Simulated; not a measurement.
# P_Si (0) in a 72-atom cell of SiO2 (P3_121), part 2 of 2

Wanted: the geometry of P_Si at charge 0 in SiO2 (P3_121), and the states that it brings. We take a cell of 72 host atoms with 1 Si taken out and 1 P put in.

Plane-wave PAW DFT, r2SCAN; relaxation and single points of a defect supercell.

So far: The starting structure; Relaxing the atoms, r2SCAN.

### 3. Levels and charges at this geometry

Level of this step: plane-wave PAW DFT, r2SCAN; single point of a neutral defect supercell on the structure relaxed with r2SCAN; PAW set soft_1.

Defect states can disperse in a cell of this size, so the energy is taken again at a 2×2×2 shifted mesh, on the relaxed structure. This run also reports how far each state near the gap is spread, and the spin density at the nuclei.

The sampling is now a 2×2×2 shifted mesh.

The input, q0_M1.point/input.yaml:

```yaml
crystal:
  checkpoint: "../q0_M1.relax.run"
  host: checkpoint
basis:
  ecutwfc: 500
  xc_grid: 2
hamiltonian:
  xc: r2scan
  pseudopotentials: { kind: paw, paw: { folder: soft_1 } }
kpoints:
  mp_grid: { grid: [2, 2, 2], shift: [0.5, 0.5, 0.5] }
magnetization:
  spin_polarized: true
  initial_magnetization: 1
  spin_locking: { lock_magnetization: hard }
scf:
  occupations: { method: fermi_dirac, width: 0.01 }
  max_iter: 100
output:
  forces: true
  eigenvalues: true
  charged_corrections:
    epsilon: [2.49, 2.49, 2.52]
    static_epsilon: [4.64, 4.64, 4.86]
    defect_position: [0.265514, 0.265514, 0.5]
  eigenstates: { localisation: true }
  populations: true
  efg: {}
checkpoint:
  read: "../q0_M1.relax.run"
  write: "../q0_M1.point.run"
  compress: false
  write_wavefunctions: false
  write_every: 100000
```

Launch:

```
dft run input.yaml --threads 4 --pin off --max-ram 15073MiB --backend cpu --events-out ev --progress --plain --runs-dir out
```

Numbers of over 12 decimals in the logs are rounded to 6 here.

The log of the run:

```text
[...]
crystal.checkpoint: the structure is that of <dir>, a `relax` run, at its step 23: its result, under r2scan at a charge of 0 e; 72 atoms read, 0 with a starting moment; crystal.structure_sha256 for this input is
[...]
Crystal: 72 atoms, lattice volume = 908.797 Å³
Basis set: ecut = 500 eV, 23025 PW (Γ), exchange–correlation on 144×144×160 points (8 copies of the dense FFT grid, shifted against one another)
Bands: 265, of which v1, the nominal top of the filled ones, is band 193 counted from 1 (192 counted from 0)
Symmetry: 1 space group operations
[...]
k-points: 4 of 8 (time reversal used)
[...]
Stability of the state it starts from, as read at its close in the collinear treatment: not read, because the mixer in use, unlike msr1, does not test its closes by its own steps (another_mixer); its run was given moments
Starting moments: Σ|m| = 1 μB on 72 of 72 sites; this step starts from the density that it was given
[...]
SCF iter   6: F=-42837.110745 eV  HF=-42837.110745 eV  |F-HF|=3.60e-9  |Δ(HF+E_count)|=   9.84e-9  Δρ=9.41e-7 (↑9.01e-7 ↓9.41e-7)  dr2=2.83e-8  dr2_τ=2.60e-10  dr2_m=2.09e-10  M=1.000 μB ∫|m|=1.101 μB  ethr=2.13e-11  ⟨swp⟩=3.6  Hψ=5088  notcnv=0
SCF 1 converged in 6 iterations: F = -42837.110745 eV  dr2 = 2.83e-8
[...]
this state was not tested for a lower state beside it, because the mixer in use, unlike msr1, does not test its closes by its own steps (another_mixer; see scf.mixing.algorithm and scf.lower_state_search)
SCF converged after 6 iterations
Magnetization: 1.0000 μB (193.0000 up, 192.0000 down)
Absolute magnetization: 1.1040 μB (∫|ρ↑−ρ↓|, with the PAW one-centre terms)
[...]
Per-site moments (μB) at R_I (Å): [(1.779415142030654e-5, 0.664399), (-0.000899663, 0.663427), (-1.415632460717702e-6, 0.663921), [... 69 left out ...]
Free energy (F): -42837.110745 eV
[...]
Internal energy: -42837.110745 eV  (E = F + TS)
E sigma→0 (E₀):  -42837.110745 eV
Fermi energy:    6.770233 (↑ 7.391523, ↓ 4.986140) eV
[...]
--- Forces (eV/Å), atoms counted from 1 ---
  atom   1  Si    -0.00056298    -0.00140814     0.00027637
  atom   2  Si    -0.00514602    -0.00109128    -0.00549233
  [... 1 atom left out ...]
  atom   4  O      0.00330114     0.00236236     0.01256615
  [... 3 atoms left out ...]
  atom   8  O      0.00593097     0.00252028     0.00090515
  atom   9  O     -0.00168838     0.00078011     0.00118853
  atom  10  P      0.01035715    -0.00553692    -0.00211118
  [... 1 atom left out ...]
  atom  12  Si    -0.00039884     0.00015413     0.00170579
  [... 1 atom left out ...]
  atom  14  O     -0.00354535    -0.00832013    -0.00827721
  [... 1 atom left out ...]
  atom  16  O     -0.00375276     0.00516571    -0.00174339
  [... 13 atoms left out ...]
  atom  30  Si    -0.00346591     0.00076048     0.00408705
  [... 7 atoms left out ...]
  atom  38  Si    -0.00099129    -0.00132403    -0.00351703
  [... 34 atoms left out ...]
  max |Σ_I F_I| component: 1.11e-3 eV/Å
--- PAW observables at the nuclei: V_zz in 10²¹ V/m², potentials from the cell's mean, atoms counted from 1 ---
  [... 2 lines on atoms farther from the defect left out ...]
  atom   2  Si V_zz =    -0.861876   η = 0.6688   by run symmetry: allowed
            electrostatic potential = -1354.048460 V   contact ρ = 12845.357172 e/Å³   contact ρ_s (e/Å³): all electrons -0.093274, valence -0.090916
  [... 2 lines on atoms farther from the defect left out ...]
  atom   4  O  V_zz =    +9.496024   η = 0.5683   by run symmetry: allowed
[...]
atom   8  O  V_zz =    +9.100734   η = 0.2473   by run symmetry: allowed
[...]
atom   9  O  V_zz =   +13.132534   η = 0.0336   by run symmetry: allowed
[...]
atom  10  P  V_zz =    -7.756509   η = 0.5017   by run symmetry: allowed
[...]
atom  12  Si V_zz =    +1.150694   η = 0.2962   by run symmetry: allowed
[...]
atom  14  O  V_zz =    +9.460412   η = 0.4669   by run symmetry: allowed
[...]
atom  16  O  V_zz =   +13.398455   η = 0.2515   by run symmetry: allowed
[...]
atom  30  Si V_zz =    +0.435400   η = 0.7292   by run symmetry: allowed
[...]
atom  38  Si V_zz =    -1.275412   η = 0.9215   by run symmetry: allowed
[...]
--- Band table (eV; the first three rows and the last of 8) ---
[...]
[... further k-points left out ...]
--- Löwdin populations: 72 sites ---
  site symbol       q [e]    m [muB]
     0     Si      2.1993     0.0003
     1     Si      2.2228    -0.0015
  [... 1 atom left out ...]
     3      O      6.7361     0.1789
  [... 3 atoms left out ...]
     7      O      6.7902     0.0005
     8      O      6.7511     0.0042
     9      P      3.2544     0.5512
  [... 1 atom left out ...]
    11     Si      2.2072     0.0132
  [... 1 atom left out ...]
    13      O      6.7291     0.1802
  [... 1 atom left out ...]
    15      O      6.7519     0.0063
  [... 13 atoms left out ...]
    29     Si      2.2222    -0.0017
  [... 7 atoms left out ...]
    37     Si      2.2037     0.0072
  [... 34 atoms left out ...]
  spilling = 0.013809 (of n_electrons = 385.000000)
```

Wall time 4.1 min (4 threads of Arm Neoverse V2, shared host); peak memory 6.1 GiB; 15 min of CPU time.

Under r2SCAN at a 2×2×2 shifted mesh the largest force component on this structure is 0.01 eV/Å.

States next to the filling edge at the first k-point, on the run's own zero (eigenstates.tsv). The participation number counts the atoms that a state is spread over, of 72; bands count from 0.

```
spin  band  energy (eV)  occupation  participation  largest share on  share
down   186        1.888        1.00           30.0               O59   0.08
down   187        1.926        1.00           39.1               O31   0.04
down   188        1.945        1.00           34.6                O5   0.07
down   189        1.956        1.00           35.1               O50   0.08
down   190        1.996        1.00           29.6               O49   0.08
down   191        2.075        1.00           16.4               O14   0.14
down   192        7.924        0.00            4.5               P10   0.39
down   193        9.560        0.00           64.4               O61   0.02
down   194       10.133        0.00           52.5               O40   0.04
down   195       10.223        0.00           50.2               O26   0.04
down   196       10.583        0.00           51.9               O67   0.05
  up   187        1.905        1.00           35.7               O14   0.06
  up   188        1.934        1.00           31.2                O5   0.08
  up   189        1.951        1.00           33.1               O50   0.08
  up   190        1.991        1.00           32.0               O49   0.07
  up   191        2.033        1.00           27.8               O14   0.09
  up   192        5.657        1.00            3.7               P10   0.42
  up   193        9.501        0.00           63.2               P10   0.04
  up   194        9.743        0.00            6.7               P10   0.36
  up   195       10.129        0.00           54.7               O40   0.03
  up   196       10.358        0.00           47.9               P10   0.06
  up   197       10.554        0.00           55.8               O67   0.04
```

Under r2SCAN at the first k-point of a 2×2×2 shifted mesh, the highest filled state is spin up, spread over 4 of 72 atoms, and the lowest empty one, 2.27 eV above it, is spin down, spread over 4 of 72 atoms.

Löwdin populations of the atoms near the centre, and their excess over far atoms of the same element, which can also hold differences between inequivalent host sites (the log counts sites from 0):

```
atom  distance from the centre (Å)  electrons  excess
 P10                          0.21      3.254       -
  O9                          1.43      6.751  -0.040
 O16                          1.53      6.752  -0.040
 O14                          1.71      6.729  -0.062
  O4                          1.77      6.736  -0.055
Si38                          2.93      2.204   0.005
Si12                          3.00      2.207   0.008
Si30                          3.04      2.222   0.023
```

The largest moments in the atoms' spheres: O14 0.17, O4 0.16, P10 0.12, O16 0.01, O9 0.01, O35 0.00 μB.

Isotropic hyperfine couplings from the contact spin densities (Fermi contact term with core polarisation, no dipolar part), the largest:

```
atom  isotope  distance from the centre (Å)  contact spin density (e/Å³)  A (MHz)
 P10      31P                          0.21                         11.2   3007.9
  O4      17O                          1.77                         1.33   -119.6
 O14      17O                          1.71                         1.27   -114.3
 O16      17O                          1.53                        0.573    -51.5
Si12     29Si                          3.00                        0.180    -23.7
  O9      17O                          1.43                        0.259    -23.3
Si30     29Si                          3.04                      -0.0935     12.3
 Si2     29Si                          3.09                      -0.0933     12.3
 O35      17O                          4.21                       0.0801     -7.2
 O44      17O                          4.27                       0.0721     -6.5
```

### 4. What came out

* charge: 0
* total moment: 1.00 μB, locked in the input
* energy gained in the first finished relaxation of this state as set up: 4.14 eV, from the randomly displaced start
* largest displacement from the ideal sites: 0.69 Å
* neighbours of P10: O 1.59, O 1.59, O 1.68, O 1.70, Si 2.92, Si 2.94 Å
* move of P10 off its site: 0.22 Å
* highest filled state at the first k-point: spin up, spread over 4 of 72 atoms
* lowest empty state at the first k-point: 2.27 eV above it, spin down, spread over 4 of 72 atoms
* largest contact hyperfine coupling: 3008 MHz (31P, P10)

At charge 0 the cell relaxes by 4.14 eV from its start (a figure that depends in part on that start) in its first finished relaxation; after the last one (r2SCAN) atoms stand up to 0.69 Å from the ideal sites; at the first k-point the highest filled state is spread over 4 of 72 atoms and the lowest empty one lies 2.27 eV above it. The energy fell by 4.142 eV from the randomly displaced start; against the sites as typed, O14 ends farthest off, by 0.69 Å, once the mean shift is taken out. What this leaves open: r2SCAN makes the gap too small and tends to spread out bound carriers.

[Logs are printed without paths, hosts, clocks, repeated set-up lines and the standing remarks that a program may print on its own settings, such as how far it seeks lower states.]

[Hosts, paths, dates, database ids (printed as entryN), source tags and the programs' standing remarks are cut or masked in the printed files.]

[A defect's name tells the site on which it was built; relaxed atoms can leave that site.]

[For some hosts the program warned that the k-mesh of the response run may be too coarse for force constants and the static dielectric constant; such warnings are not shown here.]
